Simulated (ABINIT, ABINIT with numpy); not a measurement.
# SiC (scaled on purpose to 1.08 of the tabulated volume): electron–phonon self-energy of the band edges in ABINIT, part 2 of 2

How far do phonons shift the band edges of SiC (scaled on purpose to 1.08 of the tabulated volume), and how fast does the sum over wavevectors converge?

ABINIT 10.8.3; DFT PBE, scalar-relativistic, plane waves, PseudoDojo norm-conserving pseudopotentials.

So far. Step 3 (Phonons and first-order potentials): The ε∞ is isotropic, 7.30. Step 6 (Self-energy, k-mesh 8×8×8, fine mesh 8×8×8): On the mass shell the zero-point shift moves by +84 meV from the mesh before.

## Step 7: The electron–phonon self-energy, k-mesh 16×16×16, fine mesh 16×16×16

A denser mesh for the sum, with the potentials interpolated from the coarse one.

Contents of eph_q16.abi:

```
# electron-phonon self-energy
optdriver 7
eph_task 4
getddb_filepath "merged_DDB"
getdvdb_filepath "merged_DVDB"
getwfk_filepath "nscf16_14o_WFK"
getpot_filepath "gso_POT"
ddb_ngqpt 4 4 4
eph_ngqpt_fine 16 16 16
eph_stern 1
eph_intmeth 1
zcut 0.01 eV
tmesh 0.0 100.0 9
gw_qprange 0
symsigma 1
eph_frohl_ntheta 12
nfreqsp 241
freqspmax 2.4 eV
prtphdos 0
mixprec 1
boxcutmin 1.1
tolwfr 1.0d-14

# basis, mesh and filling
ecut 41.0
ngkpt 16 16 16
nshiftk 1
shiftk 0.0 0.0 0.0
istwfk *1
occopt 1
nband 14
nstep 100
diemac 9.0
prtebands 0
prtgsr 0

# cell and atoms
acell 3*1.0 Angstrom
rprim 
    -2.235622553 0.0 2.235622553
    0.0 2.235622553 2.235622553
    -2.235622553 2.235622553 0.0
ntypat 2
znucl 14 6
natom 2
typat 1 2
xred 
    0.0 0.0 0.0
    0.25 0.25 0.25
pp_dirpath "./pseudo"
pseudos "Si.upf, C.upf"
```

On the command line:

```bash
$ OMP_NUM_THREADS=1 mpirun -n 5 abinit eph_q16.abi > eph_q16.log
```

Numbers of over 12 decimals in the logs are rounded to 6 here.

Log:

```text
- input  file    -> eph_q16.abi
- output file    -> eph_q16.abo
- root for input  files -> eph_q16i
- root for output files -> eph_q16o

 Symmetries : space group F-4 3 m (#216); Bravais cF (face-center cubic)
================================================================================
 Values of the parameters that define the memory need of the present run
     intxc =       0    ionmov =       0      iscf =       7    lmnmax =       6
     lnmax =       6     mgfft =      20  mpssoang =       3    mqgrid =    3001
[...]
tolwfr      1.00000000E-14
            tmesh      0.00000000E+00  1.00000000E+02  9.00000000E+00
            typat      1  2
           xangst      0.0000000000E+00  0.0000000000E+00  0.0000000000E+00
[...]
xcart      0.0000000000E+00  0.0000000000E+00  0.0000000000E+00
                      -2.1123571730E+00  2.1123571730E+00  2.1123571730E+00
             xred      0.0000000000E+00  0.0000000000E+00  0.0000000000E+00
                       2.5000000000E-01  2.5000000000E-01  2.5000000000E-01
             zcut      3.67493222E-04 Hartree
            znucl       14.00000    6.00000

================================================================================
```

Wall time 32 s (5 MPI ranks of Intel Xeon at 2.80GHz (Skylake/Cascade Lake), shared host); peak memory 0.16 GiB.

Bands 1 to 4 are filled; E_QP and Z are left blank where the level sits near a pole and the linearised equation fails. Self energy, by row:

| T (K) | k1 | k2 | k3 | band | E_KS (eV) | E_QP (eV) | E_QP - E_KS (eV) | Re Sigma(E_KS) (eV) | Im Sigma(E_KS) (eV) | Z | Fan-Migdal (eV) | Debye-Waller (eV) |
| --- | --- | --- | --- | --- | --- | --- | --- | --- | --- | --- | --- | --- |
| 0 | 0 | 0 | 0 | 2 | 6.09 | 6.178 | 0.088 | 0.107 | -0.002 | 0.826 | -1.408 | 1.515 |
| 0 | 0 | 0 | 0 | 3 | 6.09 | 6.178 | 0.088 | 0.107 | -0.002 | 0.826 | -1.408 | 1.515 |
| 0 | 0 | 0 | 0 | 4 | 6.09 | 6.178 | 0.088 | 0.107 | -0.002 | 0.826 | -1.408 | 1.515 |
| 0 | 0 | 0 | 0 | 5 | 11.42 | - | - | -0.075 | -0.091 | - | -0.363 | 0.287 |
| 300 | 0 | 0 | 0 | 2 | 6.09 | 6.187 | 0.097 | 0.123 | -0.004 | 0.788 | -1.925 | 2.048 |
| 300 | 0 | 0 | 0 | 3 | 6.09 | 6.187 | 0.097 | 0.123 | -0.004 | 0.788 | -1.925 | 2.048 |
| 300 | 0 | 0 | 0 | 4 | 6.09 | 6.187 | 0.097 | 0.123 | -0.004 | 0.788 | -1.925 | 2.048 |
| 300 | 0 | 0 | 0 | 5 | 11.42 | - | - | -0.089 | -0.115 | - | -0.482 | 0.393 |
| 600 | 0 | 0 | 0 | 2 | 6.09 | 6.212 | 0.121 | 0.171 | -0.011 | 0.711 | -3.049 | 3.22 |
| 600 | 0 | 0 | 0 | 3 | 6.09 | 6.212 | 0.121 | 0.171 | -0.011 | 0.711 | -3.049 | 3.22 |
| 600 | 0 | 0 | 0 | 4 | 6.09 | 6.212 | 0.121 | 0.171 | -0.011 | 0.711 | -3.049 | 3.22 |
| 600 | 0 | 0 | 0 | 5 | 11.42 | - | - | -0.122 | -0.174 | - | -0.743 | 0.622 |
| 0 | 0.5 | 0.5 | 0 | 3 | 3.051 | 3.063 | 0.012 | 0.023 | -0.069 | 0.527 | -0.902 | 0.926 |
| 0 | 0.5 | 0.5 | 0 | 4 | 3.051 | 3.063 | 0.012 | 0.023 | -0.069 | 0.527 | -0.902 | 0.926 |
| 0 | 0.5 | 0.5 | 0 | 5 | 7.517 | 7.455 | -0.062 | -0.066 | -0.001 | 0.938 | -0.14 | 0.074 |
| 300 | 0.5 | 0.5 | 0 | 3 | 3.051 | 3.063 | 0.012 | 0.023 | -0.078 | 0.51 | -1.233 | 1.256 |
| 300 | 0.5 | 0.5 | 0 | 4 | 3.051 | 3.063 | 0.012 | 0.023 | -0.078 | 0.51 | -1.233 | 1.256 |
| 300 | 0.5 | 0.5 | 0 | 5 | 7.517 | 7.448 | -0.069 | -0.075 | -0.001 | 0.925 | -0.186 | 0.111 |
| 600 | 0.5 | 0.5 | 0 | 3 | 3.051 | - | - | 0.025 | -0.109 | - | -1.954 | 1.979 |
| 600 | 0.5 | 0.5 | 0 | 4 | 3.051 | - | - | 0.025 | -0.109 | - | -1.954 | 1.979 |
| 600 | 0.5 | 0.5 | 0 | 5 | 7.517 | 7.426 | -0.091 | -0.104 | -0.001 | 0.877 | -0.29 | 0.186 |

Non-adiabatic Allen-Heine-Cardona theory, fixed cell. The shift of the fundamental gap, on the mass shell by temperature:

| temperature (K) | shift of the fundamental gap, on the mass shell (meV) |
| --- | --- |
| 0 | -173 |
| 100 | -174 |
| 200 | -182 |
| 300 | -198 |
| 400 | -220 |
| 500 | -246 |
| 600 | -275 |
| 700 | -305 |
| 800 | -336 |

On the mass shell the zero-point shift moves by +20 meV from the mesh before.

## Step 8: Bands for the sum, k-mesh 24×24×24

The geometry of step 4 again, with the k-mesh changed.

Contents of nscf24_14.abi:

```
# bands on the mesh of the sum
iscf -2
getden_filepath "gso_DEN"
tolwfr 1.0d-16
nbdbuf 4
prtwf 1

# basis, mesh and filling
ecut 41.0
ngkpt 24 24 24
nshiftk 1
shiftk 0.0 0.0 0.0
istwfk *1
occopt 1
nband 18
nstep 100
diemac 9.0
prtebands 0
prtgsr 0

# cell and atoms
acell 3*1.0 Angstrom
rprim 
    -2.235622553 0.0 2.235622553
    0.0 2.235622553 2.235622553
    -2.235622553 2.235622553 0.0
ntypat 2
znucl 14 6
natom 2
typat 1 2
xred 
    0.0 0.0 0.0
    0.25 0.25 0.25
pp_dirpath "./pseudo"
pseudos "Si.upf, C.upf"
```

The mesh is denser.

On the command line:

```bash
$ OMP_NUM_THREADS=1 mpirun -n 5 abinit nscf24_14.abi > nscf24_14.log
```

Log:

```text
- input  file    -> nscf24_14.abi
- output file    -> nscf24_14.abo
- root for input  files -> nscf24_14i
- root for output files -> nscf24_14o

 Symmetries : space group F-4 3 m (#216); Bravais cF (face-center cubic)
================================================================================
 Values of the parameters that define the memory need of the present run
     intxc =       0    ionmov =       0      iscf =      -2    lmnmax =       6
     lnmax =       6     mgfft =      36  mpssoang =       3    mqgrid =    3001
[...]
[...]
                       outvars : Printing only first  50 k-points.
           xangst      0.0000000000E+00  0.0000000000E+00  0.0000000000E+00
[...]
xcart      0.0000000000E+00  0.0000000000E+00  0.0000000000E+00
                      -2.1123571730E+00  2.1123571730E+00  2.1123571730E+00
             xred      0.0000000000E+00  0.0000000000E+00  0.0000000000E+00
                       2.5000000000E-01  2.5000000000E-01  2.5000000000E-01
            znucl       14.00000    6.00000

================================================================================
```

It took 2 min on 5 MPI ranks; peak memory 0.12 GiB; 10 min of CPU time.

## Step 9: Self-energy, k-mesh 24×24×24, fine mesh 24×24×24

A denser mesh for the sum, with the potentials interpolated from the coarse one.

eph_q24.abi, as its differences from eph_q16.abi of step 7:

```diff
@@ -5,6 +5,6 @@
 getdvdb_filepath "merged_DVDB"
-getwfk_filepath "nscf16_14o_WFK"
+getwfk_filepath "nscf24_14o_WFK"
 getpot_filepath "gso_POT"
 ddb_ngqpt 4 4 4
-eph_ngqpt_fine 16 16 16
+eph_ngqpt_fine 24 24 24
 eph_stern 1
@@ -25,3 +25,3 @@
 ecut 41.0
-ngkpt 16 16 16
+ngkpt 24 24 24
 nshiftk 1
```

On the command line:

```bash
$ OMP_NUM_THREADS=1 mpirun -n 5 abinit eph_q24.abi > eph_q24.log
```

Log:

```text
- input  file    -> eph_q24.abi
- output file    -> eph_q24.abo
- root for input  files -> eph_q24i
- root for output files -> eph_q24o

 Symmetries : space group F-4 3 m (#216); Bravais cF (face-center cubic)
================================================================================
 Values of the parameters that define the memory need of the present run
     intxc =       0    ionmov =       0      iscf =       7    lmnmax =       6
     lnmax =       6     mgfft =      20  mpssoang =       3    mqgrid =    3001
[...]
tolwfr      1.00000000E-14
            tmesh      0.00000000E+00  1.00000000E+02  9.00000000E+00
            typat      1  2
           xangst      0.0000000000E+00  0.0000000000E+00  0.0000000000E+00
[...]
xcart      0.0000000000E+00  0.0000000000E+00  0.0000000000E+00
                      -2.1123571730E+00  2.1123571730E+00  2.1123571730E+00
             xred      0.0000000000E+00  0.0000000000E+00  0.0000000000E+00
                       2.5000000000E-01  2.5000000000E-01  2.5000000000E-01
             zcut      3.67493222E-04 Hartree
            znucl       14.00000    6.00000

================================================================================
```

The job ended after 81 s (5 MPI ranks; peak memory 0.27 GiB; 6.7 min of CPU time).

Bands 1 to 4 are filled; E_QP and Z are left blank where the level sits near a pole and the linearised equation fails. Self energy, by row:

| T (K) | k1 | k2 | k3 | band | E_KS (eV) | E_QP (eV) | E_QP - E_KS (eV) | Re Sigma(E_KS) (eV) | Im Sigma(E_KS) (eV) | Z | Fan-Migdal (eV) | Debye-Waller (eV) |
| --- | --- | --- | --- | --- | --- | --- | --- | --- | --- | --- | --- | --- |
| 0 | 0 | 0 | 0 | 2 | 6.09 | 6.175 | 0.085 | 0.106 | -0.002 | 0.806 | -1.411 | 1.516 |
| 0 | 0 | 0 | 0 | 3 | 6.09 | 6.175 | 0.085 | 0.106 | -0.002 | 0.806 | -1.411 | 1.516 |
| 0 | 0 | 0 | 0 | 4 | 6.09 | 6.175 | 0.085 | 0.106 | -0.002 | 0.806 | -1.411 | 1.516 |
| 0 | 0 | 0 | 0 | 5 | 11.42 | - | - | -0.083 | -0.088 | - | -0.371 | 0.288 |
| 300 | 0 | 0 | 0 | 2 | 6.09 | 6.188 | 0.098 | 0.122 | -0.005 | 0.803 | -1.949 | 2.071 |
| 300 | 0 | 0 | 0 | 3 | 6.09 | 6.188 | 0.098 | 0.122 | -0.005 | 0.803 | -1.949 | 2.071 |
| 300 | 0 | 0 | 0 | 4 | 6.09 | 6.188 | 0.098 | 0.122 | -0.005 | 0.803 | -1.949 | 2.071 |
| 300 | 0 | 0 | 0 | 5 | 11.42 | - | - | -0.103 | -0.116 | - | -0.5 | 0.397 |
| 600 | 0 | 0 | 0 | 2 | 6.09 | 6.233 | 0.143 | 0.169 | -0.017 | 0.843 | -3.096 | 3.265 |
| 600 | 0 | 0 | 0 | 3 | 6.09 | 6.233 | 0.143 | 0.169 | -0.017 | 0.843 | -3.096 | 3.265 |
| 600 | 0 | 0 | 0 | 4 | 6.09 | 6.233 | 0.143 | 0.169 | -0.017 | 0.843 | -3.096 | 3.265 |
| 600 | 0 | 0 | 0 | 5 | 11.42 | 11.33 | -0.09 | -0.146 | -0.192 | 0.619 | -0.776 | 0.63 |
| 0 | 0.5 | 0.5 | 0 | 3 | 3.051 | - | - | 0.032 | -0.081 | - | -0.895 | 0.927 |
| 0 | 0.5 | 0.5 | 0 | 4 | 3.051 | - | - | 0.032 | -0.081 | - | -0.895 | 0.927 |
| 0 | 0.5 | 0.5 | 0 | 5 | 7.517 | 7.458 | -0.059 | -0.064 | -0.001 | 0.923 | -0.138 | 0.074 |
| 300 | 0.5 | 0.5 | 0 | 3 | 3.051 | - | - | 0.033 | -0.098 | - | -1.237 | 1.27 |
| 300 | 0.5 | 0.5 | 0 | 4 | 3.051 | - | - | 0.033 | -0.098 | - | -1.237 | 1.27 |
| 300 | 0.5 | 0.5 | 0 | 5 | 7.517 | 7.45 | -0.067 | -0.074 | -0.002 | 0.904 | -0.186 | 0.113 |
| 600 | 0.5 | 0.5 | 0 | 3 | 3.051 | - | - | 0.034 | -0.146 | - | -1.972 | 2.007 |
| 600 | 0.5 | 0.5 | 0 | 4 | 3.051 | - | - | 0.034 | -0.146 | - | -1.972 | 2.007 |
| 600 | 0.5 | 0.5 | 0 | 5 | 7.517 | 7.432 | -0.085 | -0.109 | -0.007 | 0.784 | -0.297 | 0.189 |

Non-adiabatic Allen-Heine-Cardona theory, fixed cell. Shift of the fundamental gap, on the mass shell against temperature:

| temperature (K) | shift of the fundamental gap, on the mass shell (meV) |
| --- | --- |
| 0 | -170 |
| 100 | -171 |
| 200 | -179 |
| 300 | -196 |
| 400 | -220 |
| 500 | -247 |
| 600 | -278 |
| 700 | -311 |
| 800 | -345 |

On the mass shell the zero-point shift moves by +3 meV from the mesh before.

## Step 10: Self-energy on 24×24×24, no Fröhlich term, k-mesh 24×24×24, fine mesh 24×24×24

eph_q24-nofrohl.abi, as its differences from eph_q24.abi of step 9:

```diff
@@ -15,3 +15,3 @@
 symsigma 1
-eph_frohl_ntheta 12
+eph_frohl_ntheta 0
 nfreqsp 241
```

On the command line:

```bash
$ OMP_NUM_THREADS=1 mpirun -n 5 abinit eph_q24-nofrohl.abi > eph_q24-nofrohl.log
```

Log:

```text
- input  file    -> eph_q24-nofrohl.abi
- output file    -> eph_q24-nofrohl.abo
- root for input  files -> eph_q24-nofrohli
- root for output files -> eph_q24-nofrohlo

 Symmetries : space group F-4 3 m (#216); Bravais cF (face-center cubic)
================================================================================
 Values of the parameters that define the memory need of the present run
     intxc =       0    ionmov =       0      iscf =       7    lmnmax =       6
     lnmax =       6     mgfft =      20  mpssoang =       3    mqgrid =    3001
[...]
tolwfr      1.00000000E-14
            tmesh      0.00000000E+00  1.00000000E+02  9.00000000E+00
            typat      1  2
           xangst      0.0000000000E+00  0.0000000000E+00  0.0000000000E+00
[...]
xcart      0.0000000000E+00  0.0000000000E+00  0.0000000000E+00
                      -2.1123571730E+00  2.1123571730E+00  2.1123571730E+00
             xred      0.0000000000E+00  0.0000000000E+00  0.0000000000E+00
                       2.5000000000E-01  2.5000000000E-01  2.5000000000E-01
             zcut      3.67493222E-04 Hartree
            znucl       14.00000    6.00000

================================================================================
```

Run time: 90 s. Hardware: 5 MPI ranks; peak memory 0.27 GiB; 7.4 min of CPU time.

Numbers from this step:

```
zero-point shift, linearised       : -124 meV
zero-point shift on the mass shell : -146 meV
valence shift                      : 94 meV, on the mass shell, 0 K
conduction shift                   : -52 meV, on the mass shell, 0 K
gap shift at 300 K                 : -172 meV
```

Bands 1 to 4 are filled; E_QP and Z are left blank where the level sits near a pole and the linearised equation fails. Self energy, by row:

| T (K) | k1 | k2 | k3 | band | E_KS (eV) | E_QP (eV) | E_QP - E_KS (eV) | Re Sigma(E_KS) (eV) | Im Sigma(E_KS) (eV) | Z | Fan-Migdal (eV) | Debye-Waller (eV) |
| --- | --- | --- | --- | --- | --- | --- | --- | --- | --- | --- | --- | --- |
| 0 | 0 | 0 | 0 | 2 | 6.09 | 6.166 | 0.076 | 0.094 | -0.002 | 0.806 | -1.423 | 1.516 |
| 0 | 0 | 0 | 0 | 3 | 6.09 | 6.166 | 0.076 | 0.094 | -0.002 | 0.806 | -1.423 | 1.516 |
| 0 | 0 | 0 | 0 | 4 | 6.09 | 6.166 | 0.076 | 0.094 | -0.002 | 0.806 | -1.423 | 1.516 |
| 0 | 0 | 0 | 0 | 5 | 11.42 | - | - | -0.072 | -0.088 | - | -0.359 | 0.288 |
| 300 | 0 | 0 | 0 | 2 | 6.09 | 6.179 | 0.089 | 0.11 | -0.005 | 0.803 | -1.96 | 2.071 |
| 300 | 0 | 0 | 0 | 3 | 6.09 | 6.179 | 0.089 | 0.11 | -0.005 | 0.803 | -1.96 | 2.071 |
| 300 | 0 | 0 | 0 | 4 | 6.09 | 6.179 | 0.089 | 0.11 | -0.005 | 0.803 | -1.96 | 2.071 |
| 300 | 0 | 0 | 0 | 5 | 11.42 | - | - | -0.091 | -0.116 | - | -0.488 | 0.397 |
| 600 | 0 | 0 | 0 | 2 | 6.09 | 6.223 | 0.133 | 0.157 | -0.017 | 0.843 | -3.108 | 3.265 |
| 600 | 0 | 0 | 0 | 3 | 6.09 | 6.223 | 0.133 | 0.157 | -0.017 | 0.843 | -3.108 | 3.265 |
| 600 | 0 | 0 | 0 | 4 | 6.09 | 6.223 | 0.133 | 0.157 | -0.017 | 0.843 | -3.108 | 3.265 |
| 600 | 0 | 0 | 0 | 5 | 11.42 | 11.34 | -0.083 | -0.134 | -0.192 | 0.619 | -0.765 | 0.63 |
| 0 | 0.5 | 0.5 | 0 | 3 | 3.051 | - | - | 0.02 | -0.081 | - | -0.906 | 0.927 |
| 0 | 0.5 | 0.5 | 0 | 4 | 3.051 | - | - | 0.02 | -0.081 | - | -0.906 | 0.927 |
| 0 | 0.5 | 0.5 | 0 | 5 | 7.517 | 7.469 | -0.048 | -0.052 | -0.001 | 0.923 | -0.126 | 0.074 |
| 300 | 0.5 | 0.5 | 0 | 3 | 3.051 | - | - | 0.021 | -0.098 | - | -1.249 | 1.27 |
| 300 | 0.5 | 0.5 | 0 | 4 | 3.051 | - | - | 0.021 | -0.098 | - | -1.249 | 1.27 |
| 300 | 0.5 | 0.5 | 0 | 5 | 7.517 | 7.461 | -0.056 | -0.062 | -0.002 | 0.904 | -0.175 | 0.113 |
| 600 | 0.5 | 0.5 | 0 | 3 | 3.051 | - | - | 0.023 | -0.146 | - | -1.984 | 2.007 |
| 600 | 0.5 | 0.5 | 0 | 4 | 3.051 | - | - | 0.023 | -0.146 | - | -1.984 | 2.007 |
| 600 | 0.5 | 0.5 | 0 | 5 | 7.517 | 7.441 | -0.076 | -0.097 | -0.007 | 0.784 | -0.286 | 0.189 |

Non-adiabatic Allen-Heine-Cardona theory, fixed cell. Table of shift of the fundamental gap, on the mass shell by temperature:

| temperature (K) | shift of the fundamental gap, on the mass shell (meV) |
| --- | --- |
| 0 | -146 |
| 100 | -147 |
| 200 | -155 |
| 300 | -172 |
| 400 | -196 |
| 500 | -224 |
| 600 | -254 |
| 700 | -287 |
| 800 | -321 |

This run: without the analytic Froehlich term at the zone centre.

The two runs compared:

| quantity | this run | reference run on the same mesh | difference |
| --- | --- | --- | --- |
| zero-point shift on the mass shell (meV) | -146 | -170 | 24 |
| valence shift (meV, on the mass shell, 0 K) | 94 | 106 | -12 |
| conduction shift (meV, on the mass shell, 0 K) | -52 | -64 | 12 |
| gap shift at 300 K (meV) | -172 | -196 | 24 |

The two runs differ clearly in the conduction shift: -52 meV, on the mass shell, 0 K against -64 meV, on the mass shell, 0 K.

## Step 11: Convergence with the mesh

This step: DFT PBE, scalar-relativistic, plane waves, PseudoDojo norm-conserving pseudopotentials (ABINIT with numpy post-processing).

Hardware: a CPU of Intel Xeon at 2.80GHz (Skylake/Cascade Lake), shared host.

Fundamental gap on each mesh; potentials interpolated from the coarse mesh. Series, by row:

| mesh of the sum | Kohn-Sham gap (eV) | zero-point shift, linearised quasiparticle equation (meV) | zero-point shift on the mass shell (meV) | the same without the Froehlich term at the zone centre (meV) | shift at 300 K on the mass shell (meV) | CPU time with the phonons (s) |
| --- | --- | --- | --- | --- | --- | --- |
| 4x4x4 | 1.427 | -194 | -277 | -156 | -296 | 7953 |
| 8x8x8 | 1.427 | -170 | -193 | -126 | -217 | 8000 |
| 16x16x16 | 1.427 | -150 | -173 | -137 | -198 | 8304 |
| 24x24x24 | 1.427 | -144 | -170 | -146 | -196 | 8921 |

## Step 12: Results

```json
{
 "Kohn–Sham gap": "1.43 eV",
 "zero-point shift of the gap, 4×4×4 wavevectors": "-277 meV on the mass shell, -194 meV linearised",
 "zero-point shift of the gap, 8×8×8 wavevectors": "-193 meV on the mass shell, -170 meV linearised",
 "zero-point shift of the gap, 16×16×16 wavevectors": "-173 meV on the mass shell, -150 meV linearised",
 "zero-point shift of the gap, 24×24×24 wavevectors": "-170 meV on the mass shell, -144 meV linearised",
 "shift at 300 K, densest mesh": "-196 meV"
}
```

**Reading.** Zero-point motion shifts the gap of SiC (scaled on purpose to 1.08 of the tabulated volume) by -170 meV on the densest mesh, 12 % of the Kohn–Sham gap, and heating to 300 K adds -26 meV. The cell is of space group F-43m, at a pressure of -12 GPa at this level. On the densest mesh the valence top moves by +106 meV and the conduction bottom by -64 meV at 0 K. The last refinement of the mesh changed the shift by +3 meV, which is small against the shift. The Fröhlich pole makes the plain sum converge as a + b/N at large N. The last two meshes, N = 16 and 24, extrapolate to a = -164 meV, against -170 meV with the analytic term on the densest mesh; coarser meshes do not yet follow the law. Without the analytic Fröhlich term at the zone centre the densest mesh gives -146 meV against -170 meV with it. The difference is the size of the analytic term on this mesh. Thermal expansion and anharmonic terms are left out, and cutoffs and meshes are modest. On the mass shell means the self-energy taken at the Kohn–Sham level; linearised means that value times the weight Z.

[Launcher and loader lines and one remark on files are left out of these logs.]

[Logs are printed without paths, hosts, clocks, repeated set-up lines and the standing remarks that a program may print on its own settings, such as how far it seeks lower states.]

[Hosts, paths, dates, database ids (printed as entryN), source tags and the programs' standing remarks are cut or masked in the printed files.]
